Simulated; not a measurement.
# LiF (Fm-3m):As_F, thermodynamic levels from a 54-atom cell

Charge states of As_F in LiF (Fm-3m), set against the band edges. Model: a cell of 54 host atoms with 1 F taken out and 1 As put in.

Main program and level: unnamed code; place-levels on PBEsol runs: charge-transition levels and formation energies with image-charge correction and potential alignment at the atomic sites; PAW set soft_1.

### 1. Set-up

The cell holds 54 atoms: 27 Li, 26 F and 1 As. Cell: a = 8.499 Å, b = 8.499 Å, c = 8.499 Å, α = 60.0°, β = 60.0°, γ = 60.0°. It derives from LiF (space group Fm-3m). Nearest the centre at fractional (0.500, 0.500, 0.500): As28 at 0.00 Å, Li29 at 2.00 Å, Li35 at 2.00 Å, Li51 at 2.00 Å, Li47 at 2.00 Å, Li45 at 2.00 Å, Li33 at 2.00 Å, F12 at 2.83 Å.

Structure file:

```xyz
54
Lattice="0.0000 6.0099 6.0099 6.0099 0.0000 6.0099 6.0099 6.0099 0.0000" Properties=species:S:1:pos:R:3 pbc="T T T"
Li    0.0000    0.0000    0.0000
F     2.0033    2.0033    2.0033
Li    2.0033    2.0033    0.0000
F     4.0066    4.0066    2.0033
Li    4.0066    4.0066    0.0000
F     6.0099    6.0099    2.0033
Li    2.0033    0.0000    2.0033
F     4.0066    2.0033    4.0066
Li    4.0066    2.0033    2.0033
F     6.0099    4.0066    4.0066
Li    6.0099    4.0066    2.0033
F     8.0132    6.0099    4.0066
Li    4.0066    0.0000    4.0066
F     6.0099    2.0033    6.0099
Li    6.0099    2.0033    4.0066
F     8.0132    4.0066    6.0099
Li    8.0132    4.0066    4.0066
F    10.0165    6.0099    6.0099
Li    0.0000    2.0033    2.0033
F     2.0033    4.0066    4.0066
Li    2.0033    4.0066    2.0033
F     4.0066    6.0099    4.0066
Li    4.0066    6.0099    2.0033
F     6.0099    8.0132    4.0066
Li    2.0033    2.0033    4.0066
F     4.0066    4.0066    6.0099
Li    4.0066    4.0066    4.0066
As    6.0099    6.0099    6.0099
Li    6.0099    6.0099    4.0066
F     8.0132    8.0132    6.0099
Li    4.0066    2.0033    6.0099
F     6.0099    4.0066    8.0132
Li    6.0099    4.0066    6.0099
F     8.0132    6.0099    8.0132
Li    8.0132    6.0099    6.0099
F    10.0165    8.0132    8.0132
Li    0.0000    4.0066    4.0066
F     2.0033    6.0099    6.0099
Li    2.0033    6.0099    4.0066
F     4.0066    8.0132    6.0099
Li    4.0066    8.0132    4.0066
F     6.0099   10.0165    6.0099
Li    2.0033    4.0066    6.0099
F     4.0066    6.0099    8.0132
Li    4.0066    6.0099    6.0099
F     6.0099    8.0132    8.0132
Li    6.0099    8.0132    6.0099
F     8.0132   10.0165    8.0132
Li    4.0066    4.0066    8.0132
F     6.0099    6.0099   10.0165
Li    6.0099    6.0099    8.0132
F     8.0132    8.0132   10.0165
Li    8.0132    8.0132    8.0132
F    10.0165   10.0165   10.0165
```

Screening for the image-charge correction: ε∞ = 2.09, ε0 = 9.46, from a response run on this crystal (DFPT, PBEsol) at that run's own cell.

The cell's shortest repeat is 8.5 Å.

### 2. The runs of each charge state

A transition level is the Fermi level at which two charge states cost the same, so each charge needs its own total energy, at its own relaxed structure.

Each atom starts 0.05 Å or so off its site in a random direction: a symmetric start keeps its symmetry, and would miss off-centre moves and Jahn–Teller distortions. Forces are taken at one point at (¼, ¼, ¼). The cell holds 2 electrons more than the neutral one, with a uniform background that keeps it neutral on the whole.

The sampling was tested on the host first: at the k-points planned (1x1x1 shifted 0.25 0.25 0.25) its energy lies 0.006 eV an atom from the dense-mesh value, under the bound of 0.02 eV set for this test; that bounds the host's error, not the defect's.

One state's input; the others differ in charge, spin, start and seed, and in occupations where the table says so.

Input file qm2.relax/input.yaml:

```yaml
crystal:
  lattice:
    - [0.0, 2.00329385, 2.00329385]
    - [2.00329385, 0.0, 2.00329385]
    - [2.00329385, 2.00329385, 0.0]
  atoms:
    - { symbol: Li, position: [0.0, 0.0, 0.0] }
    - { symbol: F, position: [0.5, 0.5, 0.5] }
  supercell: [3, 3, 3]
  defects: [{ substitution: { at: 27, symbol: As } }]
total_charge: -2
basis:
  ecutwfc: 420
  xc_grid: 2
hamiltonian:
  xc: pbesol
  pseudopotentials: { kind: paw, paw: { folder: soft_1 }, xc_functional: pbe }
kpoints:
  mp_grid: { grid: [1, 1, 1], shift: [0.25, 0.25, 0.25] }
scf:
  occupations: { method: fixed }
  max_iter: 60
output:
  forces: true
  charged_corrections: { epsilon: 2.09, static_epsilon: 9.46 }
relax:
  f_tol: 0.02
  max_steps: 80
  random_displacement: { amplitude: 0.05, seed: 4795 }
checkpoint:
  write: "../qm2.relax.run"
  compress: false
  write_wavefunctions: true
  write_every: 100000
```

On the command line:

```
$ dft run input.yaml --threads 4 --pin off --max-ram 7536MiB --backend cpu --events-out ev --progress --plain --runs-dir out
```

The relaxed structure is kept and the sampling changed to a 2×2×2 shifted mesh.

The run of this state that the levels use, under PBEsol:

Input file qm2.point/input.yaml:

```yaml
crystal:
  checkpoint: "../qm2.relax.run"
  host: checkpoint
total_charge: -2
basis:
  ecutwfc: 420
  xc_grid: 2
hamiltonian:
  xc: pbesol
  pseudopotentials: { kind: paw, paw: { folder: soft_1 }, xc_functional: pbe }
kpoints:
  mp_grid: { grid: [2, 2, 2], shift: [0.5, 0.5, 0.5] }
scf:
  occupations: { method: fermi_dirac, width: 0.01 }
  max_iter: 60
output:
  forces: true
  eigenvalues: true
  charged_corrections:
    epsilon: 2.09
    static_epsilon: 9.46
    defect_position: [0.5, 0.5, 0.5]
  eigenstates: { localisation: true }
  populations: true
checkpoint:
  read: "../qm2.relax.run"
  write: "../qm2.point.run"
  compress: false
  write_wavefunctions: false
  write_every: 100000
```

Relaxations under PBEsol at one point at (¼, ¼, ¼); times on 4 threads of Arm Neoverse V2, shared host:

| charge | moment (μB) | occupations | outcome | steps | largest displacement against the far atoms (Å) | time |
| --- | --- | --- | --- | --- | --- | --- |
| −2 | 0 | fixed | converged | 14 | 0.82 | 44 s |
| −1 | 1 | fixed | converged | 6 | 0.27 | 49 s |
| 0 | 0 | fixed | not converged | - | - | 12 s |
| 0 | 0 | fermi-dirac | converged | 7 | 0.32 | 38 s |
| 0 | 2 | fixed | converged | 8 | 0.31 | 51 s |
| +1 | 1 | fixed | converged | 6 | 0.34 | 78 s |
| +1 | 3 | fixed | converged | 6 | 0.34 | 35 s |

Single points under PBEsol at a 2×2×2 shifted mesh; times on 4 threads of Arm Neoverse V2, shared host:

| charge | moment (μB) | occupations | outcome | time |
| --- | --- | --- | --- | --- |
| −2 | 0 | fermi-dirac | converged | 21 s |
| −1 | 1 | fermi-dirac | converged | 51 s |
| 0 | 0 | fermi-dirac | converged | 26 s |
| 0 | 2 | fermi-dirac | converged | 55 s |
| +1 | 1 | fermi-dirac | converged | 68 s |
| +1 | 3 | fermi-dirac | converged | 52 s |

Distances (Å) from As28 to the nearest atoms after relaxation with PBEsol:

| charge | moment (μB) | 1. | 2. | 3. | 4. | 5. | 6. |
| --- | --- | --- | --- | --- | --- | --- | --- |
| −2 | 0 | Li 2.18 | Li 2.18 | Li 2.23 | Li 2.25 | Li 2.29 | Li 2.29 |
| −1 | 1 | Li 2.23 | Li 2.23 | Li 2.24 | Li 2.24 | Li 2.24 | Li 2.24 |
| 0 | 0 | Li 2.29 | Li 2.29 | Li 2.29 | Li 2.29 | Li 2.29 | Li 2.29 |
| 0 | 2 | Li 2.29 | Li 2.29 | Li 2.29 | Li 2.29 | Li 2.29 | Li 2.29 |
| +1 | 1 | Li 2.34 | Li 2.34 | Li 2.34 | Li 2.34 | Li 2.34 | Li 2.34 |
| +1 | 3 | Li 2.34 | Li 2.34 | Li 2.34 | Li 2.34 | Li 2.34 | Li 2.34 |

### 3. Levels against the band edges, PBEsol

A charged cell interacts with its images and the background, and its potential has another zero than the host's. place-levels removes the first by a point-charge model, screened by the static dielectric constant since the ions have relaxed around the charge, and the second by comparing potentials at atoms far from the defect.

The host is a run of the defect-free crystal in the same cutoffs, grids and k-points, so that basis and sampling errors cancel in part in the differences. The host is run in a cell of 2 atoms on a matching mesh. Its band edges are searched through the zone by a band path, so the gap is smaller than, or equal to, that on the mesh. Chemical potentials are energies per atom of F (F2 molecule) and As (grey arsenic (A7)), run with the same functional and cutoff.

Input file levels.point.yaml:

```yaml
host:
  run: host.point.run
states: [qm2.point.run, qm1_M1.point.run, q0.point.run, q0_M2.point.run, qp1_M1.point.run, qp1_M3.point.run]
geometry_from:
  qm2.point.run: qm2.relax.run
  qm1_M1.point.run: qm1_M1.relax.run
  q0.point.run: q0.relax_smeared.run
  q0_M2.point.run: q0_M2.relax.run
  qp1_M1.point.run: qp1_M1.relax.run
  qp1_M3.point.run: qp1_M3.relax.run
chemical_potentials:
  F:
    energy: -797.650638
    dataset: "<sha256 of the dataset>"
  As:
    energy: -4813.029612
    dataset: "<sha256 of the dataset>"
epsilon: 2.09
static_epsilon: 9.46
vertical:
  - { from: qm2.point.run, to: qm2.point_neutral.run }
  - { from: qm1_M1.point.run, to: qm1_M1.point_neutral.run }
  - { from: qp1_M1.point.run, to: qp1_M1.point_neutral.run }
  - { from: qp1_M3.point.run, to: qp1_M3.point_neutral.run }
```

On the command line:

```
$ dft place-levels levels.point.yaml -- --threads 4 --pin off --max-ram 7536MiB
```

Numbers of over 12 decimals in the logs are rounded to 6 here.

What it wrote:

```text
[... repeated set-up lines and file paths are left out, and long positions are rounded to six places ...]
(+1/0) 4.248 eV above the valence edge, 4.809 eV under the conduction edge
(0/-1) 5.595 eV above the valence edge, 3.462 eV under the conduction edge
(-1/-2) 6.542 eV above the valence edge, 2.515 eV under the conduction edge
formation energy of charge +1: +7.096 eV with the Fermi level at the valence edge
formation energy of charge 0: +11.344 eV with the Fermi level at the valence edge
formation energy of charge -1: +16.939 eV with the Fermi level at the valence edge
formation energy of charge -2: +23.481 eV with the Fermi level at the valence edge
vertical -2 to 0: no energy, since no alignment is typed
  the change from vertical[0].from (qm2.point.run) to vertical[0].to (qm2.point_neutral.run): by its potential at epsilon 2.09 it stands at 0.458 0.495 0.496, with an rms radius of about 1.6 Å (0.9 0.9 0.9 Å across the planes of the cell's vectors); [...]
vertical -1 to 0: no energy, since no alignment is typed
  the change from vertical[1].from (qm1_M1.point.run) to vertical[1].to (qm1_M1.point_neutral.run): by its potential at epsilon 2.09 it stands at 0.501 0.500 0.501, with an rms radius of about 1.6 Å (0.8 1.0 1.0 Å across the planes of the cell's vectors); [...]
vertical +1 to 0: no energy, since no alignment is typed
  the change from vertical[2].from (qp1_M1.point.run) to vertical[2].to (qp1_M1.point_neutral.run): by its potential at epsilon 2.09 it stands at 0.500 0.499 0.499, with an rms radius of about 1.5 Å (0.9 0.9 0.9 Å across the planes of the cell's vectors); [...]
vertical +1 to 0: no energy, since no alignment is typed
  the change from vertical[3].from (qp1_M3.point.run) to vertical[3].to (qp1_M3.point_neutral.run): by its potential at epsilon 2.09 it stands at 0.500 0.500 0.500, with an rms radius of about 1.5 Å (0.9 0.9 0.9 Å across the planes of the cell's vectors); [...]
  edges by pbesol, gap 9.057 eV; the host is sampled to repeats of 17.00 Å
  the defect's cells are sampled to repeats of 17.00 Å, like sampling
  charge +1: -31186.4339 eV with its correction of +0.795 eV, at epsilon 9.46, aligned at sites: +0.5049 eV, mean over 21 atomic sites at or beyond 4.25 Å from the defect at [0.5000, 0.5000, 0.5000], with -0.000000 for the charge's moments and without [...]
  charge 0: +0.000 eV for its dipole among its images, +0.000 omitted
  charge -1: -31174.5974 eV with its correction of -0.153 eV, at epsilon 9.46, aligned at sites: +0.4437 eV, mean over 21 atomic sites at or beyond 4.25 Å from the defect at [0.5000, 0.5000, 0.5000], with -0.000000 for the charge's moments and without [...]
  charge -2: -31167.0585 eV with its correction of +0.220 eV, at epsilon 9.46, aligned at sites: +0.4708 eV, mean over 21 atomic sites at or beyond 4.25 Å from the defect at [0.5000, 0.5000, 0.5000], with -0.000000 for the charge's moments and without [...]
  charge +1: states[4] (qp1_M1.point.run) stands 0.516 eV higher, with a moment of 1.00 μB against 3.00
  charge 0: states[2] (q0.point.run) stands 0.578 eV higher, with a moment of 0.00 μB against 2.00
  states[2] (q0.point.run): levels filled in part (TS 0.010 eV): its energy is of no whole electron's
  of states[5] (qp1_M3.point.run): its alignment with the host at atomic sites is doubtful: the cell is too small to show whether the defect's potential has decayed: take a larger one
  of states[3] (q0_M2.point.run): its alignment with the host at atomic sites is doubtful: the cell is too small to show whether the defect's potential has decayed: take a larger one
  of states[1] (qm1_M1.point.run): its alignment with the host at atomic sites is doubtful: the cell is too small to show whether the defect's potential has decayed: take a larger one
  of states[0] (qm2.point.run): it parts from the run that its charge is read beside by 2 carriers, of which the mean alone is read, by its potential at epsilon 2.09, taken for that of held ions (one typed too small widens it): that is narrow, but one of them [...]
  of states[4] (qp1_M1.point.run): its alignment with the host at atomic sites is doubtful: the cell is too small to show whether the defect's potential has decayed: take a larger one
  of states[2] (q0.point.run): its alignment with the host at atomic sites is doubtful: the cell is too small to show whether the defect's potential has decayed: take a larger one
  of vertical[0].from (qm2.point.run): it parts from the run that its charge is read beside by 2 carriers, of which the mean alone is read, by its potential at epsilon 2.09, taken for that of held ions (one typed too small widens it): that is narrow, but one [...]
  vertical[0].to (qm2.point_neutral.run): levels filled in part (TS 0.019 eV): its energy is of no whole electron's
  vertical[1].to (qm1_M1.point_neutral.run): levels filled in part (TS 0.017 eV): its energy is of no whole electron's
  vertical[2].to (qp1_M1.point_neutral.run): levels filled in part (TS 0.021 eV): its energy is of no whole electron's
  vertical[3].to (qp1_M3.point_neutral.run): levels filled in part (TS 0.021 eV): its energy is of no whole electron's
```

Wall time 0.51 s (4 threads of Arm Neoverse V2, shared host).

Levels between the charges placed, in eV above the valence top:

|  | gap (eV) | (+1/0) | (0/−1) | (−1/−2) |
| --- | --- | --- | --- | --- |
| PBEsol | 9.06 | 4.25 | 5.60 | 6.54 |

Corrections by state:

| charge | moment (μB) | image terms and alignment (eV) | band filling (eV) | ε used | over the lowest of its charge, as the program ranks them, band filling apart (eV) |
| --- | --- | --- | --- | --- | --- |
| +1 | 3.0 | 0.795 | - | 9.46 | 0.000 |
| 0 | 2.0 | 0.000 | - | - | 0.000 |
| −1 | 1.0 | -0.153 | - | 9.46 | 0.000 |
| −2 | 0.0 | 0.220 | - | 9.46 | 0.000 |
| +1 | 1.0 | 0.789 | - | 9.46 | 0.516 |
| 0 | 0.0 | 0.000 | - | - | 0.578 |

The charged structures listed were also run neutral, and place-levels reads from each pair, by the potential or the spins, how wide the charge is by which they differ; that can be the carrier of either run.

| charge | rms radius (Å) | spread where it is widest against the cell (Å) | wide from (Å) | reading |
| --- | --- | --- | --- | --- |
| +1 | 1.5 | 0.85 | 1.20 | narrow |
| −1 | 1.6 | 0.99 | 1.20 | narrow |
| −2 | 1.6 | 0.94 | 1.20 | narrow |

The neutral runs of these pairs need not share the spin of the lowest neutral state, and very wide values only mean spread over the cell.

From the program's caveats on the states, each cut to its opening words:

- charge +1 (3 μB), 0 (2 μB), −1 (1 μB), −2, +1 (1 μB), 0: its alignment with the host at atomic sites is doubtful: the cell is too small to show whether the defect's potential has decayed: take a larger one
- charge −2: it parts from the run that its charge is read beside by 2 carriers, of which the mean alone is read, by its potential at epsilon 2.09, taken for that of held [...]
- charge −2: the far atoms show a dipole or second moment of the defect's charge, for which the correction takes or leaves out 0.616 eV: further moments aren't read, and [...]

The host's formation energy from the elements is -2.957 eV per atom; it sets how far the chemical potentials can move.

Limit set by the element alone; other compounds of these elements are not counted. Chemical potentials from the elements' reference states: F 0.00 eV, Li -5.91 eV, As 0.00 eV. Formation energy by charge state (F-rich; gap 9.06 eV):

| charge | at valence top (eV) | at conduction bottom (eV) | correction included (eV) |
| --- | --- | --- | --- |
| +1 | 7.10 | 16.15 | 0.80 |
| 0 | 11.34 | 11.34 | 0.00 |
| −1 | 16.94 | 7.88 | -0.15 |
| −2 | 23.48 | 5.37 | 0.22 |

```json
{"Fermi level (eV)": "0.00", "lowest formation energy (eV)": "7.10"}
{"Fermi level (eV)": "0.82", "lowest formation energy (eV)": "7.92"}
{"Fermi level (eV)": "1.65", "lowest formation energy (eV)": "8.74"}
{"Fermi level (eV)": "2.47", "lowest formation energy (eV)": "9.56"}
{"Fermi level (eV)": "3.29", "lowest formation energy (eV)": "10.39"}
{"Fermi level (eV)": "4.11", "lowest formation energy (eV)": "11.21"}
{"Fermi level (eV)": "4.94", "lowest formation energy (eV)": "11.34"}
{"Fermi level (eV)": "5.77", "lowest formation energy (eV)": "11.17"}
{"Fermi level (eV)": "6.59", "lowest formation energy (eV)": "10.30"}
{"Fermi level (eV)": "7.41", "lowest formation energy (eV)": "8.66"}
{"Fermi level (eV)": "8.23", "lowest formation energy (eV)": "7.01"}
{"Fermi level (eV)": "9.06", "lowest formation energy (eV)": "5.37"}
```

Limit set by the element alone; other compounds of these elements are not counted. Chemical potentials from the elements' reference states: Li 0.00 eV, F -5.91 eV, As 0.00 eV. Formation energies (Li-rich), with the Fermi level at the valence top and at the conduction bottom (gap 9.06 eV):

| charge | at valence top (eV) | at conduction bottom (eV) | correction included (eV) |
| --- | --- | --- | --- |
| +1 | 1.18 | 10.24 | 0.80 |
| 0 | 5.43 | 5.43 | 0.00 |
| −1 | 11.03 | 1.97 | -0.15 |
| −2 | 17.57 | -0.55 | 0.22 |

Fermi level (eV), lowest formation energy (eV) and a bar from the least value:
```
     0.00       1.18 #########
     0.82       2.00 #############
     1.65       2.83 #################
     2.47       3.65 #####################
     3.29       4.47 #########################
     4.11       5.30 #############################
     4.94       5.43 ##############################
     5.77       5.26 #############################
     6.59       4.39 #########################
     7.41       2.74 #################
     8.23       1.10 ########
     9.06      -0.55
```

### 4. What came out

- gap of the host: 9.06 eV (PBEsol)
- level (plus 1/0): 4.25 eV above the valence top
- level (0/minus 1): 5.60 eV above the valence top
- level (minus 1/minus 2): 6.54 eV above the valence top
- lowest of the charges placed, just above the valence top (0.02 eV): +1
- lowest of the charges placed, just below the conduction bottom (0.02 eV): −2
- lowest formation energy at mid-gap of the charges run, F-rich: 11.34 eV
- lowest formation energy at mid-gap of the charges run, Li-rich: 5.43 eV

What this shows: Of the charges placed (−2, −1, 0 and +1), the lowest changes at 4.25 eV (+1/0), 5.60 eV (0/−1) and 6.54 eV (−1/−2) above the valence top, in a gap of 9.06 eV. Charges above +1 and below −2 were not placed, so these runs say nothing of levels that involve them. States placed: +1 at 3 μB and 1 μB; 0 at 2 μB and 0 μB; −1 at 1 μB; −2 at 0 μB. Other spin states or structures, where not listed, weren't placed. As is taken at its element; compounds, which aren't counted here, bound the chemical potentials and would shift these formation energies. The program doubts the alignment of potentials for at least one state, a sign that the cell is small. What this leaves open: the images are only 8.5 Å apart; PBEsol makes the gap too small and tends to spread out bound carriers; where a gas molecule sets a chemical potential or the host's formation energy, its binding is uncorrected.

[Logs are printed without paths, hosts, clocks, repeated set-up lines and the standing remarks that a program may print on its own settings, such as how far it seeks lower states.]

[Hosts, paths, dates, database ids (printed as entryN), source tags and the programs' standing remarks are cut or masked in the printed files.]

[Where a table of states has a column of steps, it counts the stored structures, which are thinned; the runs took as many ionic steps or more.]

[A defect's name tells the site on which it was built; relaxed atoms can leave that site.]

[For some hosts the program warned that the k-mesh of the response run may be too coarse for force constants and the static dielectric constant; such warnings are not shown here.]
